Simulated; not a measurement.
# Bands by layer and vacuum level of the (111) face of bcc Rb (12-atom slab), part 2 of 2

How far below the vacuum do the levels of the (111) face of bcc Rb (12-atom slab) lie, and where along the normal do they sit?

DFT, PBEsol, plane-wave PAW, default files, scalar-relativistic.

So far. Step 2 (The crystal that the slab is cut from): The run ends at a pressure of -0.03 GPa.

## (4) Layer-resolved bands, DOS and potential

This is the main run. States are solved along the surface zone's path and weighed by where they lie along the normal, since photoemission sees the top layers.

File input.yaml:

```yaml
crystal:
  lattice:
    - [7.9266670171, 0.0, 0.0]
    - [3.9633335086, 6.8646950041, 0.0]
    - [0.0, 0.0, 33.7982654234]
  atoms:
    - { symbol: Rb, position: [0.0, 0.0, 0.7536247911] }
    - { symbol: Rb, position: [0.3333333333, 0.3333333333, 0.7113830095] }
    - { symbol: Rb, position: [0.6666666667, 0.6666666667, 0.6706014971] }
    - { symbol: Rb, position: [0.0, 0.0, 0.6159747204] }
    - { symbol: Rb, position: [0.3333333333, 0.3333333333, 0.57180949] }
    - { symbol: Rb, position: [0.6666666667, 0.6666666667, 0.523936497] }
    - { symbol: Rb, position: [0.0, 0.0, 0.476063503] }
    - { symbol: Rb, position: [0.3333333333, 0.3333333333, 0.42819051] }
    - { symbol: Rb, position: [0.6666666667, 0.6666666667, 0.3840252796] }
    - { symbol: Rb, position: [0.0, 0.0, 0.3293985029] }
    - { symbol: Rb, position: [0.3333333333, 0.3333333333, 0.2886169905] }
    - { symbol: Rb, position: [0.6666666667, 0.6666666667, 0.2463752089] }
kpoints:
  mp_grid: { grid: [6, 6, 1] }
scf:
  occupations: { method: fermi_dirac, width: 0.05 }
  n_extra_bands: 54
hamiltonian:
  xc: pbesol
  pseudopotentials: { kind: paw }
output:
  forces: true
  write_potential: true
  volumetric_format: []
  efg: { contact_densities: true }
  dos:
    projected: true
    de: 0.05
    e_range: [-30, 12]
    method: { smearing: { sigma: 0.15, scheme: gaussian } }
  eigenstates:
    kpoints:
      - [-0.33333333, 0.33333333, 0.0]
      - [-0.375, 0.3125, 0.0]
      - [-0.41666667, 0.29166667, 0.0]
      - [-0.45833333, 0.27083333, 0.0]
      - [0.5, 0.25, 0.0]
      - [0.45833333, 0.22916667, 0.0]
      # [... 30 more points ...]
      - [-0.375, 0.25, 0.0]
      - [-0.35416667, 0.29166667, 0.0]
    e_range: [-8.0, 4.0]
    unfold:
      supercell_matrix: [[1, 0, 0], [0, 1, 0], [0, 0, 1]]
      layers:
        axis: 3
        edges: [0.128026, 0.309008, 0.437367, 0.562633, 0.690991, 0.871973]
```

On the command line:

```bash
> dft run input.yaml --threads 4 --pin off --max-ram 12288MiB --backend cpu --events-out ev --progress --plain --runs-dir out
```

Numbers of over 12 decimals in the logs are rounded to 6 here.

Log:

```text
[...]
Rb: output.efg is read without spin–orbit coupling, which moves field gradients at and beside such atoms by some per cent and up to a factor of two; PAW files take it under magnetization.noncollinear and magnetization.spin_orbit
[...]
Crystal: 12 atoms, lattice volume = 1839.104 Å³
Basis set: ecut = 420 eV, 35843 PW (Γ), exchange–correlation on 108×108×480 points (8 copies of the dense FFT grid, shifted against one another)
Bands: 108, of which v1, the nominal top of the filled ones, is band 54 counted from 1 (53 counted from 0)
Symmetry: 12 space group operations
[...]
k-points: 7 of 36
[...]
SCF iter   1: F=—  HF=-38603.171483 eV  |F-HF|=—  |Δ(HF+E_count)|=         —  Δρ=7.77e-4  dr2=4.99e-1  ethr=1.77e-3  ⟨swp⟩=12.0  Hψ=5108  notcnv=0  defer=87
[...]
SCF iter   7: F=-38603.152410 eV  HF=-38603.152410 eV  |F-HF|=1.64e-8  |Δ(HF+E_count)|=   3.11e-8  Δρ=1.27e-6  dr2=7.64e-8  ethr=9.26e-11  ⟨swp⟩=26.4  Hψ=7541  notcnv=0
SCF 1 converged in 7 iterations: F = -38603.152410 eV  dr2 = 7.64e-8
[...]
SCF converged after 7 iterations
Free energy (F): -38603.152410 eV
[...]
Internal energy: -38603.045555 eV  (E = F + TS)
E sigma→0 (E₀):  -38603.098983 eV
Entropy (-TS):   -0.106855 eV (-8.905 meV/atom)
Fermi energy:    0.298457 eV
[...]
--- Forces (eV/Å), atoms counted from 1 ---
  atom   1  Rb     0.00000000    -0.00000000     0.00237715
  atom   2  Rb    -0.00000000    -0.00000000     0.00033837
  atom   3  Rb    -0.00000000     0.00000000     0.00019483
  atom   4  Rb    -0.00000000     0.00000000    -0.00324002
  atom   5  Rb     0.00000000     0.00000000    -0.02135232
  atom   6  Rb     0.00000000    -0.00000000     0.02809163
  atom   7  Rb    -0.00000000     0.00000000    -0.02809163
  atom   8  Rb     0.00000000    -0.00000000     0.02135232
  atom   9  Rb     0.00000000    -0.00000000     0.00324002
  atom  10  Rb     0.00000000    -0.00000000    -0.00019483
  atom  11  Rb     0.00000000     0.00000000    -0.00033837
  atom  12  Rb     0.00000000     0.00000000    -0.00237715
  max |Σ_I F_I| component: 1.10e-17 eV/Å
--- PAW observables at the nuclei: V_zz in 10²¹ V/m², potentials from the cell's mean, atoms counted from 1 ---
  atom   1  Rb V_zz =    +0.722351   η = 0.0000   by run symmetry: allowed
            electrostatic potential = -5296.455887 V   contact ρ = 361355.697100 e/Å³
  atom   2  Rb V_zz =    +1.081005   η = 0.0000   by run symmetry: allowed
            electrostatic potential = -5296.734992 V   contact ρ = 361356.096497 e/Å³
  atom   3  Rb V_zz =    +0.197230   η = 0.0000   by run symmetry: allowed
            electrostatic potential = -5296.813805 V   contact ρ = 361353.456583 e/Å³
  atom   4  Rb V_zz =    -0.231887   η = 0.0000   by run symmetry: allowed
            electrostatic potential = -5296.863406 V   contact ρ = 361353.628654 e/Å³
  atom   5  Rb V_zz =    +0.334724   η = 0.0000   by run symmetry: allowed
            electrostatic potential = -5296.860565 V   contact ρ = 361354.880828 e/Å³
  atom   6  Rb V_zz =    -0.004528   η = 0.0000   by run symmetry: allowed
            electrostatic potential = -5296.868475 V   contact ρ = 361354.059753 e/Å³
  atom   7  Rb V_zz =    -0.004528   η = 0.0000   by run symmetry: allowed
            electrostatic potential = -5296.868475 V   contact ρ = 361354.059753 e/Å³
  atom   8  Rb V_zz =    +0.334724   η = 0.0000   by run symmetry: allowed
            electrostatic potential = -5296.860565 V   contact ρ = 361354.880828 e/Å³
  atom   9  Rb V_zz =    -0.231887   η = 0.0000   by run symmetry: allowed
            electrostatic potential = -5296.863406 V   contact ρ = 361353.628654 e/Å³
  atom  10  Rb V_zz =    +0.197230   η = 0.0000   by run symmetry: allowed
            electrostatic potential = -5296.813805 V   contact ρ = 361353.456583 e/Å³
  atom  11  Rb V_zz =    +1.081005   η = 0.0000   by run symmetry: allowed
            electrostatic potential = -5296.734992 V   contact ρ = 361356.096497 e/Å³
  atom  12  Rb V_zz =    +0.722351   η = 0.0000   by run symmetry: allowed
            electrostatic potential = -5296.455887 V   contact ρ = 361355.697100 e/Å³
--- Band table (eV; the first three rows and the last of 7) ---
  k-point 0: bands = [... 50 lower, -0.9610, -0.3753, 0.2753, 0.8790, 1.3890, 1.3920, 1.3920, 1.4188, ... 50 higher]
  k-point 1: bands = [... 50 lower, -0.8582, -0.2837, 0.3481, 0.7180, 0.8954, 0.9361, 1.0570, 1.1701, ... 50 higher]
  k-point 2: bands = [... 50 lower, -0.5581, -0.0456, -0.0085, 0.1770, 0.5073, 0.5684, 0.7213, 0.9873, ... 50 higher]
  k-point 6: bands = [... 50 lower, -0.4204, -0.2010, -0.1822, -0.1822, 0.1861, 0.1966, 0.1966, 0.6381, ... 50 higher]
```

Wall time 2.8 min (4 threads of Arm Neoverse V2, shared host); peak memory 6.2 GiB.

This step gave:

| Item | Value |
| --- | --- |
| Fermi energy | 0.2985 eV |
| zero of energy | Fermi level |
| share of occupied states in no projected shell | 0.0034 of the occupied states in the window |
| DOS at the Fermi level | 12.92 states/eV/cell |

A(k,E), total over k along the path and E. Zero: Fermi level.

Ten even steps from '_' (0.0 eV⁻¹) to '@' (18.5 eV⁻¹), each cell a mean:
```
**************########################****++++++++++++******
##############************************######################
%%%%%%####******++++++++++++++++++******####%%@@@@%%%%%%%%%%
####****************************************++++++********##
====++++******######%%@@@@@@%%%%##****++++++====++++++++====
------------====++++****++********++++++++++++++====--------
------------====--::::......::::----------------------------
------------::......................::::::::::::::----------
----::::..................................::::::::::--------
__......................................................____
____________..........................______________________
____________________________________________________________
____________________________________________________________
____________________________________________________________
____________________________________________________________
____________________________________________________________
____________________________________________________________
____________________________________________________________
____________________________________________________________
____________________________________________________________
____________________________________________________________
____________________________________________________________
```
Columns: k along the path (Å⁻¹) from 0 to 1.25; rows upwards: E (eV) from -7.7 to 3.7.

A(k,E), top over k along the path and E. Zero: Fermi level.

Values in eV⁻¹, 12 rows by 16 columns, each cell a mean:
```
2.28 2.30 2.36 2.48 2.64 2.73 2.81 2.79 2.69 2.59 2.39 2.21 2.15 2.16 2.24 2.28
2.86 2.79 2.63 2.52 2.49 2.54 2.58 2.57 2.52 2.50 2.57 2.71 2.76 2.76 2.81 2.86
1.80 1.88 2.05 2.24 2.43 2.65 2.78 2.74 2.57 2.37 2.21 2.10 2.06 1.99 1.87 1.79
1.33 1.35 1.33 1.26 1.08 0.86 0.73 0.77 0.94 1.14 1.23 1.24 1.27 1.30 1.33 1.33
1.02 0.91 0.73 0.56 0.47 0.44 0.43 0.44 0.45 0.51 0.66 0.82 0.90 0.91 0.97 1.03
0.15 0.19 0.28 0.35 0.40 0.43 0.43 0.43 0.42 0.38 0.32 0.25 0.20 0.18 0.16 0.14
0.05 0.05 0.06 0.06 0.08 0.09 0.10 0.10 0.08 0.07 0.06 0.05 0.05 0.05 0.05 0.05
0.03 0.03 0.03 0.03 0.03 0.03 0.03 0.03 0.03 0.03 0.03 0.03 0.03 0.03 0.03 0.03
0.02 0.02 0.02 0.02 0.02 0.02 0.02 0.02 0.02 0.02 0.02 0.02 0.02 0.02 0.02 0.02
0.01 0.01 0.01 0.01 0.01 0.01 0.01 0.01 0.01 0.01 0.01 0.01 0.01 0.01 0.01 0.01
0.01 0.01 0.01 0.01 0.01 0.01 0.01 0.01 0.01 0.01 0.01 0.01 0.01 0.01 0.01 0.01
0.01 0.01 0.01 0.01 0.01 0.01 0.01 0.01 0.01 0.01 0.01 0.01 0.01 0.01 0.01 0.01
```
Columns: k along the path (Å⁻¹) from 0 to 1.25; rows upwards: E (eV) from -7.7 to 3.7.

A(k,E), middle over k along the path and E. Zero: Fermi level.

Ten even steps from '0' (0.01 eV⁻¹) to '9' (3.99 eV⁻¹), each cell a mean:
```
334434456666666666544333333333
555556655544444555555544455555
666655444333333334455677776666
655444455544444555555544445556
344555666789998765544444444443
222233445566666665544444443222
223333333221111233333333323222
333333211111111111222222233333
333211111000000001112222222333
011111111111111111111111111110
000000111111111111110000000000
000000000000000000000000000000
000000000000000000000000000000
000000000000000000000000000000
000000000000000000000000000000
000000000000000000000000000000
000000000000000000000000000000
000000000000000000000000000000
000000000000000000000000000000
000000000000000000000000000000
000000000000000000000000000000
000000000000000000000000000000
```
Columns: k along the path (Å⁻¹) from 0 to 1.25; rows upwards: E (eV) from -7.7 to 3.7.

Peaks of A(k,E) at the labelled points: for each region the eleven nearest the zero at most, each over 6 % of that point's highest, and the highest may be left out; weight and spread sum the levels within three half widths or 0.3 eV, so near peaks share levels. Peaks of the spectral function, the first 40 of 62 rows:

```tsv
point	weight on	E (eV)	A (1/eV)	weight near the peak	rms spread of levels (eV)
K	total	-0.52	8.55	9	0.253
K	total	-0.12	7.602	11	0.4
K	total	0.36	7.119	8	0.389
K	total	0.96	7.208	8	0.388
K	total	1.4	8.988	13	0.37
K	total	1.86	14.51	16	0.334
K	total	2.68	16.64	20	0.339
K	total	3.36	12.86	16	0.343
K	top	-0.46	1.337	1.416	0.236
K	top	-0.1	1.605	1.88	0.338
K	top	0.36	1.55	1.884	0.398
K	top	0.94	1.673	1.877	0.38
K	top	1.38	1.876	2.416	0.374
K	top	2.24	3.183	3.746	0.316
K	top	3.38	2.318	2.955	0.348
K	middle	-0.7	1.964	2.085	0.294
K	middle	-0.1	1.853	1.539	0.27
K	middle	0.34	1.253	1.663	0.377
K	middle	0.96	1.205	1.299	0.388
K	middle	1.84	3.013	2.756	0.312
K	middle	2.64	3.293	2.851	0.207
K	middle	3.4	1.536	1.984	0.37
Γ	total	-1.72	2.818	3	0.286
Γ	total	-1.26	2.52	3	0.419
Γ	total	-0.68	2.507	2	0.293
Γ	total	0	2.953	2	0.302
Γ	total	1.18	22.04	22	0.274
Γ	total	2.48	10.72	13	0.359
Γ	total	3.1	13.41	16	0.322
Γ	top	-1.68	0.468	0.499	0.264
Γ	top	-1.26	0.559	0.671	0.409
Γ	top	-0.68	0.556	0.485	0.293
Γ	top	-0.02	0.6	0.224	0
Γ	top	1.64	3.587	4.286	0.321
Γ	top	2.68	2.715	3.324	0.314
Γ	top	3.1	3.217	3.682	0.317
Γ	middle	-1.94	0.662	0.386	0.077
Γ	middle	-1.26	0.628	0.475	0.309
Γ	middle	-0.68	0.405	0.436	0.27
Γ	middle	0	0.559	0.34	0.301
```

The DOS has structure finer than the step of the table below, so its rows give means over 1 eV, whole bins alone (the curve runs from -30.0 to 3.73 eV). Peaks (eV: height): total -28.9: 65.0, -13.0: 187, 2.6: 32.5; Rb 4p -13.0: 187; Rb 5s -0.5: 9.00, 0.0: 11.8; Rb 5p* 1.3: 26.2, 2.6: 31.8, 3.2: 30.6; Rb 4s -28.9: 64.7.

* holds the states left over by the projection beside any projected weight of its own. DOS against E, zero at the Fermi level; means over each step; values in states/eV/cell:

```tsv
E (eV)	total	Rb 4p	Rb 5s	Rb 5p*	Rb 4s
-29	23.9	3.6e-4	0.105	0	23.8
-28	0.0612	0	3.0e-4	0	0.0609
-27	0	0	0	0	0
-26	0	0	0	0	0
-25	0	0	0	0	0
-24	0	0	0	0	0
-23	0	0	0	0	0
-22	0	0	0	0	0
-21	0	0	0	0	0
-20	0	0	0	0	0
-19	0	0	0	0	0
-18	0	0	0	0	0
-17	0	0	0	0	0
-16	0	0	0	0	0
-15	0	0	0	0	0
-14	0.725	0.724	0.00152	0	0
-13	71.3	71.1	0.200	0	0
-12	0.0209	0.0208	3.4e-5	0	0
-11	0	0	0	0	0
-10	0	0	0	0	0
-9	0	0	0	0	0
-8	0	0	0	0	0
-7	0	0	0	0	0
-6	0	0	0	0	0
-5	0	0	0	0	0
-4	0	0	0	0	0
-3	0	0	0	0	0
-2	1.22	0	1.21	0.0134	0
-1	6.05	0	5.88	0.168	0
0	11.0	0	9.67	1.34	0
1	20.2	0	4.00	16.2	0
2	26.0	0	1.00	25.0	0
3	29.4	0	0.672	28.8	0
```

This run's widths, added to any smearing of the DOS itself: Gaussian 0.6 eV, Lorentzian 0.1 eV plus 0.05 an eV of depth. The intensity by binding energy, zero at the Fermi level; values in % of the maximum within 13 eV:

```tsv
binding energy (eV)	21.2 eV	40.8 eV	60 eV	1486.7 eV	8047.8 eV
-1	1.56	0.115	0.191	0.141	0.227
0	65.2	0.482	2.38	0.907	2.58
1	72.7	0.574	2.87	1.10	3.17
2	14.8	0.254	0.728	0.390	0.883
3	0.964	0.212	0.281	0.239	0.327
4	0.375	0.256	0.311	0.280	0.356
5	0.206	0.322	0.375	0.345	0.422
6	0.131	0.419	0.473	0.442	0.523
7	0.0911	0.567	0.625	0.591	0.678
8	0.0670	0.813	0.876	0.837	0.931
9	0.0514	1.26	1.33	1.29	1.39
10	0.0407	2.23	2.31	2.27	2.38
11	0.0330	5.01	5.09	5.12	5.24
12	-	20.3	20.3	21.5	21.6
13	-	101	101	100	100
14	-	27.5	27.5	23.4	23.3
15	-	5.88	6.02	5.39	5.56
16	-	2.48	2.64	2.39	2.62
17	-	1.37	1.56	1.40	1.68
18	-	0.873	1.10	0.963	1.30
19	-	0.608	0.878	0.748	1.16
20	-	0.452	0.786	0.644	1.16
21	-	0.354	0.776	0.610	1.26
22	-	0.290	0.842	0.635	1.49
23	-	0.251	1.00	0.729	1.89
24	-	0.232	1.31	0.927	2.60
25	-	0.236	1.91	1.33	3.95
26	-	0.282	3.22	2.22	6.86
27	-	0.447	6.78	4.70	14.9
28	-	1.10	19.9	14.0	44.7
29	-	2.21	41.7	27.6	87.9
```

Maxima picked by a test of local sharpness, so broad peaks and shoulders can be missing; peaks within 0.45 eV of a curve's cut are left out. Valence peaks, by row:

```tsv
photon energy (eV)	binding energy (eV)	height (% of the maximum within 13 eV)	main shell	its share (%)
21.2	0.4	100	Rb 5s	88.03
40.8	13.05	102.5	Rb 4p	99.99
60	29	41.84	Rb 4s	99.76
60	13.05	102.5	Rb 4p	99.84
1487	28.9	27.8	Rb 4s	99.69
1487	13	100.6	Rb 4p	99.91
8048	28.9	88.77	Rb 4s	99.89
8048	13	100.5	Rb 4p	99.7
8048	0.45	4.044	Rb 5s	94.48
```

The planar mean, electrostatic potential oscillates, so the rows of the table below give means over windows of 1.55 Å about each position, cut where the curve ends. Its maxima inside the range that stand out by 2 % of the span (Å: eV): 9.0: -1.04, 10.4: -1.11, 12.1: 0.276, 13.7: -0.654, 15.3: -0.279, 16.9: -0.231, 18.4: -0.279, 20.1: -0.654, 21.7: 0.276, 23.4: -1.11, 24.8: -1.04. Its minima: 8.3: -2.79, 9.7: -3.04, 11.1: -2.77, 13.0: -2.68, 14.5: -2.76, 16.1: -2.70, 17.7: -2.70, 19.3: -2.76, 20.8: -2.68, 22.7: -2.77, 24.1: -3.04, 25.5: -2.79.

From the Fermi level. Planar mean, electrostatic potential against z; means over each step:

z (Å), planar mean, electrostatic potential (eV) and a bar from the least value:
```
     0.78       2.12 ##############################
     2.33       2.12 ##############################
     3.88       2.11 ##############################
     5.43       2.06 ##############################
     6.98       1.39 #########################
     8.53      -1.78 ##
    10.08      -2.09 
    11.63      -1.14 #######
    13.18      -1.59 ####
    14.73      -1.55 ####
    16.28      -1.51 ####
    17.83      -1.52 ####
    19.38      -1.63 ###
    20.93      -1.44 #####
    22.48      -1.47 ####
    24.03      -2.00 #
    25.58      -1.45 #####
    27.13       1.69 ###########################
    28.68       2.08 ##############################
    30.23       2.12 ##############################
    31.78       2.12 ##############################
    33.33       2.12 ##############################
```

Window up to 3.7 eV. Shell moments, by row:

```tsv
element	shell	occupied states an atom	centre of occupied part (eV)	rms width of occupied part (eV)	centre up to the window's top (eV)	rms width up to the window's top (eV)
Rb	4s	1.991	-28.92	0.1771	-28.92	0.1771
Rb	5s	0.9839	-1.206	3.11	-0.2286	2.52
Rb	4p	5.983	-13.01	0.1814	-13.01	0.1814
Rb	5p*	0.04219	-0.4469	0.4159	2.334	0.9182
```

Table of broadened DOS, unweighted empty DOS by E, zero at the Fermi level; read off at these points:

```tsv
E (eV)	broadened DOS, unweighted empty DOS (states/eV/cell)
-0.93	0.00206
-0.82	0.00856
-0.72	0.0309
-0.62	0.0968
-0.53	0.264
-0.33	1.32
-0.23	2.43
-0.12	3.99
-0.03	5.85
0.07	7.79
0.17	9.55
0.28	11.0
0.38	12.1
0.47	13.1
0.68	15.3
0.78	16.7
0.88	18.3
0.97	20.0
1.07	21.5
1.18	22.8
1.27	23.7
1.38	24.2
1.48	24.5
1.57	24.7
1.77	25.2
1.88	25.5
1.98	25.9
2.08	26.4
2.17	27.0
2.27	27.9
2.38	28.7
2.48	29.5
2.58	30.0
2.67	30.1
2.77	30.0
2.88	29.6
2.98	29.3
3.08	28.9
3.17	28.5
```

Recipe: projected DOS times atomic cross section and asymmetry factor (linear light, 0° from the polarisation), occupied states only, Fermi edge at 77 K, a Lorentzian width of 0.1 eV growing by 0.05 eV per eV of binding energy, and a resolution of 0.6 eV. Each atom is damped by exp[−depth/(λ cos θ)], θ = 0° from the normal, λ from the universal curve. Curves are cut 10 eV under the photon energy, above any shell that the free atom's threshold puts out of reach, or at the lower edge of the window: 11.2 eV at 21.2 eV, 30 eV at 40.8 eV, 30 eV at 60 eV, 30 eV at 1486.7 eV and 30 eV at 8047.8 eV. A star in tables and legends marks shells that hold the states left over by the projection (0.3 % of the filled ones), a stand-in for orbitals that the files don't project on. Matrix elements of the solid and inelastic losses aren't modelled, nor non-dipole terms, which matter above 3 keV.

How the area divides among the shells (%):

```tsv
shell	21.2 eV	40.8 eV	60 eV	1486.7 eV	8047.8 eV
Rb 4s	0.0	2.6	33.5	26.3	52.7
Rb 5s	90.2	0.5	2.2	0.9	1.8
Rb 4p	0.0	96.9	64.3	72.8	45.5
Rb 5p*	9.8	0.0	0.0	0.0	0.0
```

Regions along c: top from 23.4 to 29.5 Å, middle from 14.8 to 19.0 Å.

States with weight above 0.08 nearest the zero at K of the zone, within the window kept, -2.0 to 4.0 eV (levels that the program groups as degenerate share a row):

```tsv
E (eV)	weight, total	weight, top	weight, middle
-0.72	1.00	0.06	0.35
-0.72	2.00	0.14	0.67
-0.50	1.00	0.17	0.04
-0.48	2.00	0.34	0.12
-0.11	1.00	0.24	0.30
-0.10	2.00	0.46	0.59
0.34	1.00	0.21	0.17
0.38	2.00	0.45	0.31
0.90	2.00	0.52	0.29
1.02	1.00	0.23	0.18
```

States with weight above 0.08 nearest the zero at Γ of the zone, within the window kept, -2.0 to 4.0 eV (levels that the program groups as degenerate share a row):

```tsv
E (eV)	weight, total	weight, top	weight, middle
-1.26	1.00	0.25	0.30
-0.67	1.00	0.24	0.13
-0.02	1.00	0.22	0.18
0.58	1.00	0.24	0.16
1.09	1.00	0.22	0.13
1.09	2.00	0.18	0.49
1.12	2.00	0.25	0.42
1.13	2.00	0.12	0.34
1.20	2.00	0.05	0.71
1.22	2.00	0.30	0.64
```

The largest force component on a free atom is 0.003 eV/Å, so the atoms are at rest for these settings too. At the Fermi level the DOS is 12.92 states/eV a cell, and on the broadened curves Rb 5s holds 90 % of the total there.

## (5) What came out

| Item | Value |
| --- | --- |
| work function | 2.12 eV |

**Reading.** The Fermi level of the (111) face of bcc Rb (12-atom slab) lies 2.12 eV below the vacuum. Only the strongest levels a point were stored, too few to count surface states. At 21.2 eV the valence spectrum has its highest listed peak within 10.8 eV at 0.4 eV (Rb 5s). The shell named is the one with most of the intensity, cross sections included, not always the one with most states there. In the main run, from 1486.7 eV towards hard X-rays the Rb 4s share grows by 26 points, as its cross section falls more slowly with photon energy than those of the shells it gains on.

[Logs are printed without paths, hosts, clocks, repeated set-up lines and the standing remarks that a program may print on its own settings, such as how far it seeks lower states.]

[Hosts, paths, dates, database ids (printed as entryN), source tags and the programs' standing remarks are cut or masked in the printed files.]

[Maps of the electrostatic potential energy from the program leave out the sawtooth potential of an applied field or a dipole correction, so their vacuum need not be flat; work functions include it.]
